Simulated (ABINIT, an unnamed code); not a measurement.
# AgBr (Fm-3m): G0W0 with ABINIT, start to end, part 2 of 2

Wanted: ground state, empty states, screening and self-energy for AgBr (Fm-3m).

ABINIT 10.8.3; PBE and many-body steps on it, plane waves. Known limits of the many-body steps: not at the basis limit; d shell near the gap, gap tends to lie low; no spin-orbit coupling; coarse k mesh.

So far. Step 2 (Ground state): The gap is indirect, with the least direct gap 1.93 eV higher. Step 3 (Bands along the symmetry lines): The gap is 0.672 eV, as in the run before at this level.

The database entry behind the starting cell differs from later determinations by our own check (about 0.6 % short of the room-temperature cell), so it need not match the best structure at ambient conditions.

### Step 4. Empty states on the mesh, 4×4×4 mesh, 112 bands

Level of this step: DFT, PBE, plane waves, norm-conserving pseudopotentials (ABINIT).

The sums over transitions need many empty states on a uniform mesh; this step solves for them.

Input file run.abi:

```
acell 3*1.0 Angstrom
rprim 
  -0.000000000000 2.870150000000 2.870150000000
  2.870150000000 0.000000000000 2.870150000000
  2.870150000000 2.870150000000 0.000000000000
ntypat 2
znucl 47 35
natom 2
typat 1 2
xred 
  0.000000000000 0.000000000000 0.000000000000
  0.500000000000 0.500000000000 0.500000000000
pp_dirpath "pseudos"
pseudos "Ag.upf, Br.upf"
ecut 37
ngkpt 4 4 4
nshiftk 1
shiftk 0 0 0
kptopt 1
chksymbreak 0
irdden 1
istwfk *1
nband 112
prtvol 0
optdriver 6
gwr_task "HDIAGO"
paral_kgb 0
occopt 1
indata_prefix "in"
outdata_prefix "out"
tmpdata_prefix "tmp"
```

Started as:

```bash
$ OMP_NUM_THREADS=1 mpirun -n 8 abinit run.abi > log
```

Numbers of over 12 decimals in the logs are rounded to 6 here.

Output:

```text
[banner, memory and clock lines left out]
.Version 10.8.3 of ABINIT. v10.8.2 released Aug 2026.

 Symmetries : space group Fm -3 m (#225); Bravais cF (face-center cubic)
[... echo of the input left out ...]
== DATASET  1 ==================================================================
-   mpi_nproc: 8, omp_nthreads: 1 (-1 if OMP is not activated)

--- !DatasetInfo
iteration_state: {dtset: 1, }
dimensions: {natom: 2, nkpt: 8, mband: 112, nsppol: 1, nspinor: 1, nspden: 1, mpw: 3479, }
cutoff_energies: {ecut:  37.0, pawecutdg:  -1.0, }
electrons: {nelect:   2.60000000E+01, charge:   0.00000000E+00, occopt:   1.00000000E+00, tsmear:   1.00000000E-02, }

.Using double precision arithmetic; gwpc =  8

- Reading GS density from: in_DEN

--- Pseudopotential description ------------------------------------------------
- Ag Generated using ONCVPSP code by D. R. Hamann
- 47.00000  19.00000  171031                  znucl, zion, pspdat
12 -101130 2 -1 1538                          pspcod,pspxc,lmax,lloc,mmax
     nproj     2     2     2
  pspatm : epsatm=   27.55768671
         --- l  ekb(1:nproj) -->
             0    9.557566   -0.414742
             1    3.443234   -0.133519
             2   -1.597169   -0.391124
 pspatm: atomic psp has been read  and splines computed

- Br Generated using ONCVPSP code by D. R. Hamann
- 35.00000   7.00000  171031                  znucl, zion, pspdat
12 -101130 2 -1 1098                          pspcod,pspxc,lmax,lloc,mmax
     nproj     2     2     2
  pspatm : epsatm=   11.64859065
         --- l  ekb(1:nproj) -->
             0    8.455549    0.878460
             1    5.292495    0.880691
             2    2.589748    0.385882
 pspatm: atomic psp has been read  and splines computed

   1.01936321E+03                                ecore*ucvol(ha*bohr**3)

 Total charge density [el/Bohr^3]
)     Maximum=    2.1427E+00  at reduced coord.    0.0000    0.0889    0.9111
)     Minimum=    2.0410E-03  at reduced coord.    0.5111    0.4889    0.4889
   Integrated=    2.6000E+01

 === KS gaps after direct diagonalization ===
 Indirect band gap semiconductor
 Fundamental gap:     0.672 (eV)
   VBM:     4.902 (eV) at k: [ 5.0000E-01,  0.0000E+00,  0.0000E+00]
   CBM:     5.574 (eV) at k: [ 0.0000E+00,  0.0000E+00,  0.0000E+00]
 Direct gap:         2.604 (eV) at k: [ 0.0000E+00,  0.0000E+00,  0.0000E+00]

== END DATASET(S) ==============================================================

 -outvars: echo values of variables after computation  --------
           etotal      0.0000000000E+00
            nband         112
             nkpt           8
          spgroup         225
 [... the other variables as echoed above ...]

 Calculation completed.
```

This step gave:

| Quantity | Value |
| --- | --- |
| gap | 0.6721 eV |
| k of the valence top | 0.5, 0, 0 |
| k of the conduction bottom | 0, 0, 0 |
| least direct gap | 2.604 eV |
| k points computed | 8 |
| lowest point of the top converged band, above the valence top | 80.7831 eV |

On this mesh the gap is 0.672 eV.

### Step 5. Screening, 4×4×4 mesh, 104 bands, screening to 149.7 eV

The RPA dielectric matrix is built and inverted for each q.

This step: RPA screening on PBE, plane waves, norm-conserving pseudopotentials.

Changes to run.abi since step 4:

```diff
@@ -20,10 +20,11 @@
 chksymbreak 0
-irdden 1
 istwfk *1
-nband 112
-prtvol 0
-optdriver 6
-gwr_task "HDIAGO"
-paral_kgb 0
 occopt 1
+irdwfk 1
+optdriver 3
+nband 104
+ecuteps 5.5
+inclvkb 2
+awtr 1
+symchi 1
 indata_prefix "in"
```

Output:

```text
.Version 10.8.3 of ABINIT. v10.8.2 released Aug 2026.

 Symmetries : space group Fm -3 m (#225); Bravais cF (face-center cubic)
[... echo of the input left out ...]
== DATASET  1 ==================================================================
-   mpi_nproc: 8, omp_nthreads: 1 (-1 if OMP is not activated)

--- !DatasetInfo
iteration_state: {dtset: 1, }
dimensions: {natom: 2, nkpt: 8, mband: 104, nsppol: 1, nspinor: 1, nspden: 1, mpw: 3479, }
cutoff_energies: {ecut:  37.0, pawecutdg:  -1.0, }
electrons: {nelect:   2.60000000E+01, charge:   0.00000000E+00, occopt:   1.00000000E+00, tsmear:   1.00000000E-02, }

 SCREENING: Calculation of the susceptibility and dielectric matrices

 Based on a program developped by R.W. Godby, V. Olevano, G. Onida, and L. Reining.
 Incorporated in ABINIT by V. Olevano, G.-M. Rignanese, and M. Torrent.
.Using double precision arithmetic ; gwpc =  8

[... cell and pseudopotentials left out ...]
--------------------------------------------------------------------------------

 ==== K-mesh for the wavefunctions ====
 Number of points in the irreducible wedge :     8
[... list of points left out ...]
 Together with 48 symmetry operations and time-reversal symmetry
 yields    64 points in the full Brillouin Zone.

 ==== Q-mesh for the screening function ====
 Number of points in the irreducible wedge :     8
[... list of points left out ...]
 Together with 48 symmetry operations and time-reversal symmetry
 yields    64 points in the full Brillouin Zone.

 setmesh: FFT mesh size selected  =    30x   30x   30
          total number of points  =        27000

 vcoul_init : cutoff-mode = AUXILIARY_FUNCTION
 q-points for optical limit:   1
     1)      0.000010    0.000020    0.000030

- screening: taking advantage of time-reversal symmetry
- Maximum band index for partially occupied states nbvw = 13
- Remaining bands to be divided among processors   nbcw = 91
- Number of bands treated by each node ~11

 Number of electrons calculated from density =   26.0000; Expected =   26.0000
 average of density, n =  0.081477
 r_s =    1.4310
 omega_plasma =   27.5342 [eV]

 calculating chi0 at frequencies [eV] :
  1    0.000000E+00    0.000000E+00
  2    0.000000E+00    2.753418E+01

--------------------------------------------------------------------------------
  q-point number  1        q = ( 0.000000, 0.000000, 0.000000) [r.l.u.]
--------------------------------------------------------------------------------
[... chi0 elements left out ...]
 For q-point:  0.000010 0.000020 0.000030
  dielectric constant =   6.8241
  dielectric constant without local fields =   7.3662

  Average fulfillment of the sum rule on Im[epsilon] for q-point    1 :     67.31  [%]
[... wings left out ...]
  q-point number  2        q = ( 0.250000, 0.000000, 0.000000) [r.l.u.]
--------------------------------------------------------------------------------
[... chi0 elements left out ...]
  Average fulfillment of the sum rule on Im[epsilon] for q-point    2 :     80.36  [%]

 [... 6 further q-points ...]
```

Numbers from this step:

```yaml
eps_infinity_with_local_fields_on_this_mesh_along_the_program_s_q_direction: 6.824
the_same_without_local_fields: 7.366
plasma_frequency: 27.53 eV
plane_waves_in_the_screening_matrix: 181
```

Local fields lower ε∞ by 7 %. On a Γ-centred mesh this coarse the value itself is usually too large, while a short band sum pulls it down.

### Step 6. Self-energy, 4×4×4 mesh, 104 bands, screening to 149.7 eV

The self-energy is evaluated for the states that the input lists, and the levels follow from it, in one-shot runs by the linearised quasiparticle equation.

This step: G0W0 on PBE, plane waves, norm-conserving pseudopotentials.

Changes to run.abi since step 5:

```diff
@@ -23,8 +23,17 @@
 irdwfk 1
-optdriver 3
+optdriver 4
 nband 104
+gwcalctyp 0
+ecutsigx 37
+symsigma 1
+nkptgw 2
+kptgw 
+  0.5000000000 0.0000000000 0.0000000000
+  0.0000000000 0.0000000000 0.0000000000
+bdgw 
+  12 15
+  11 17
 ecuteps 5.5
-inclvkb 2
-awtr 1
-symchi 1
+irdscr 1
+ppmodel 1
 indata_prefix "in"
```

Output:

```text
.Version 10.8.3 of ABINIT. v10.8.2 released Aug 2026.

 Symmetries : space group Fm -3 m (#225); Bravais cF (face-center cubic)
[... echo of the input left out ...]
== DATASET  1 ==================================================================
-   mpi_nproc: 8, omp_nthreads: 1 (-1 if OMP is not activated)

--- !DatasetInfo
iteration_state: {dtset: 1, }
dimensions: {natom: 2, nkpt: 8, mband: 104, nsppol: 1, nspinor: 1, nspden: 1, mpw: 3479, }
cutoff_energies: {ecut:  37.0, pawecutdg:  -1.0, }
electrons: {nelect:   2.60000000E+01, charge:   0.00000000E+00, occopt:   1.00000000E+00, tsmear:   1.00000000E-02, }

 SIGMA: Calculation of the GW corrections

 Based on a program developped by R.W. Godby, V. Olevano, G. Onida, and L. Reining.
 Incorporated in ABINIT by V. Olevano, G.-M. Rignanese, and M. Torrent.
.Using double precision arithmetic ; gwpc =  8

[... cell and pseudopotentials left out ...]
--------------------------------------------------------------------------------

 ==== K-mesh for the wavefunctions ====
 Number of points in the irreducible wedge :     8
[... list of points left out ...]
 Together with 48 symmetry operations and time-reversal symmetry
 yields    64 points in the full Brillouin Zone.

 ==== Q-mesh for screening function ====
 Number of points in the irreducible wedge :     8
[... list of points left out ...]
 Together with 48 symmetry operations and time-reversal symmetry
 yields    64 points in the full Brillouin Zone.

 vcoul_init : cutoff-mode = AUXILIARY_FUNCTION
 q-points for optical limit:   1
     1)      0.000010    0.000020    0.000030
 setmesh: FFT mesh size selected  =    45x   45x   45
          total number of points  =        91125

 Number of electrons calculated from density =   26.0000; Expected =   26.0000
 average of density, n =  0.081477
 r_s =    1.4310
 omega_plasma =   27.5342 [eV]

 === KS Band Gaps ===
  >>>> For spin  1
   Minimum direct gap =   2.6040 [eV], located at k-point      :   0.0000  0.0000  0.0000
   Fundamental gap    =   0.6721 [eV], Top of valence bands at :   0.5000  0.0000  0.0000
                                       Bottom of conduction at :   0.0000  0.0000  0.0000
 SIGMA fundamental parameters:
 PLASMON POLE MODEL  1
 number of plane-waves for SigmaX                 3479
 number of plane-waves for SigmaC and W            181
 number of plane-waves for wavefunctions          3479
 number of bands                                   104
 number of independent spin polarizations            1
 number of spinorial components                      1
 number of k-points in IBZ                           8
 number of q-points in IBZ                           8
 number of symmetry operations                      48
 number of k-points in BZ                           64
 number of q-points in BZ                           64
 number of frequencies for dSigma/dE                 9
 frequency step for dSigma/dE [eV]                0.25
 number of omega for Sigma on real axis              0
 max omega for Sigma on real axis  [eV]           0.00
 zcut for avoiding poles [eV]                     0.10

 EPSILON^-1 parameters (SCR file):
 dimension of the eps^-1 matrix on file            181
 dimension of the eps^-1 matrix used               181
 number of plane-waves for wavefunctions          3479
 number of bands                                   104
 number of q-points in IBZ                           8
 number of frequencies                               2
 number of real frequencies                          1
 number of imag frequencies                          1

 matrix elements of self-energy operator (all in [eV])

 Perturbative Calculation

--- !SelfEnergy_ee
iteration_state: {dtset: 1, }
kpoint     : [   0.500,    0.000,    0.000, ]
spin       : 1
KS_gap     :    3.739
QP_gap     :    4.476
Delta_QP_KS:    0.737
data: !SigmaeeData |
     Band     E0 <VxcDFT>   SigX SigC(E0)      Z dSigC/dE  Sig(E)    E-E0       E
       12   4.902 -19.825 -24.070   3.489   0.799  -0.252 -20.429  -0.604   4.298
       13   4.902 -19.825 -24.070   3.489   0.799  -0.252 -20.429  -0.604   4.298
       14   8.640  -8.808  -4.761  -3.886   0.832  -0.201  -8.674   0.134   8.774
       15  11.496 -13.328  -7.291  -5.007   0.800  -0.250 -12.504   0.824  12.320

--- !SelfEnergy_ee
iteration_state: {dtset: 1, }
kpoint     : [   0.000,    0.000,    0.000, ]
spin       : 1
KS_gap     :    2.604
QP_gap     :    3.719
Delta_QP_KS:    1.115
data: !SigmaeeData |
     Band     E0 <VxcDFT>   SigX SigC(E0)      Z dSigC/dE  Sig(E)    E-E0       E
       11   2.970 -13.222 -16.694   2.467   0.798  -0.254 -14.024  -0.802   2.167
       12   2.970 -13.222 -16.694   2.467   0.798  -0.254 -14.024  -0.802   2.167
       13   2.970 -13.222 -16.694   2.467   0.798  -0.254 -14.024  -0.802   2.167
       14   5.574 -10.605  -6.493  -3.733   0.826  -0.210 -10.292   0.313   5.887
       15  14.829 -11.431  -6.553  -4.292   0.820  -0.219 -10.950   0.480  15.309
       16  14.829 -11.431  -6.553  -4.292   0.820  -0.219 -10.950   0.480  15.309
       17  14.829 -11.431  -6.553  -4.292   0.820  -0.219 -10.950   0.480  15.309

== END DATASET(S) ==============================================================
================================================================================

 -outvars: echo values of variables after computation  --------
           etotal      0.0000000000E+00
            nband         104
             nkpt           8
          spgroup         225
 [... the other variables as echoed above ...]

 Calculation completed.
```

Numbers from this step:

| Item | Value |
| --- | --- |
| G0W0 gap on the points computed | 1.589 eV |
| starting gap on the mesh | 0.6721 eV |
| k of the valence top | 0.5, 0, 0 |
| k of the conduction bottom | 0, 0, 0 |
| Z at the valence top | 0.799 |
| Z at the conduction bottom | 0.826 |
| least direct G0W0 gap on the computed points | 3.720 eV |

The gap on the mesh goes from 0.67 eV to 1.59 eV, a correction of +0.92 eV.

Limits: finite bands, cutoff and mesh; d shell near the gap, gap tends to lie low; no spin-orbit coupling; coarse k mesh. v1 is the top filled band, c1 the lowest empty one. Levels before and after the correction, in eV, zero at the valence-band top of each column:

```csv
,conduction bottom,valence top
Kohn-Sham,0.67,0.00
G0W0,1.59,0.00
```

```csv
,level,energy (eV)
Kohn-Sham,(0.5 0 0) v2-v1,0.000
Kohn-Sham,(0.5 0 0) c1,3.739
Kohn-Sham,(0.5 0 0) c2,6.595
Kohn-Sham,Γ v3-v1,-1.932
Kohn-Sham,Γ c1,0.672
Kohn-Sham,Γ c2-c4,9.927
G0W0,(0.5 0 0) v2-v1,0.000
G0W0,(0.5 0 0) c1,4.476
G0W0,(0.5 0 0) c2,8.022
G0W0,Γ v3-v1,-2.131
G0W0,Γ c1,1.589
G0W0,Γ c2-c4,11.011
```

### Step 8. What came out

```
PBE gap              : 0.67 eV, indirect
G0W0 gap on the mesh : 1.59 eV
GW settings          : 4×4×4 mesh, 104 bands, screening to 149.7 eV, Godby-Needs plasmon pole
known limits         : not at the basis limit; d shell near the gap, gap tends to lie low; no spin-orbit coupling; coarse k mesh
```

In words: G0W0 moves the gap on the mesh from 0.67 eV to 1.59 eV (+0.92 eV), with Z of 0.80 and 0.83 at the edges. Local fields lower the RPA ε∞ on this mesh from 7.37 to 6.82; a Γ-centred mesh this coarse tends to raise both, most where the direct gap is narrow, while a short band sum lowers them. Only 2 of the mesh's irreducible points were corrected, so a valley elsewhere could overtake. The dearest step here is «empty states on the mesh». Bands and cutoff are finite, so the gap is not at the basis limit. The miss can reach some tenths of an eV and take either sign; the mesh is an error of its own. In the G0W0 run levels were corrected at 2 k points alone, so a gap called «on the mesh» is the least over those, and an edge elsewhere would be missed. The 4×4×4 mesh is coarse for this cell, which bears on the long-range parts of exchange and screening. A d shell, filled or nearly so, lies near the gap. One-shot GW converges very slowly in bands there, not always from below, and on a semilocal start the gap tends to come out low; starts rich in exact exchange can overshoot instead. The many-body steps are scalar-relativistic: spin-orbit coupling is not in them.

[Paths, hosts, dates, memory and timing lines, banners, echoed tables and standing remarks are left out of the program output.]

[Logs are printed without paths, hosts, clocks, repeated set-up lines and the standing remarks that a program may print on its own settings, such as how far it seeks lower states.]

[Runs of the session that timed out or met a known fault of the program may be left out.]

[Hosts, paths, dates, database ids (printed as entryN), source tags and the programs' standing remarks are cut or masked in the printed files.]

[G0W0 gaps are taken among the corrected bands and points alone; a level outside them can change the order at an edge.]

[Where the unnamed code stands beside ABINIT at settings called matched, ABINIT's density can come from a denser mesh and the files from another edition; pairs whose starting gaps differed by over 0.03 eV were left out, so agreement reads better than it is.]
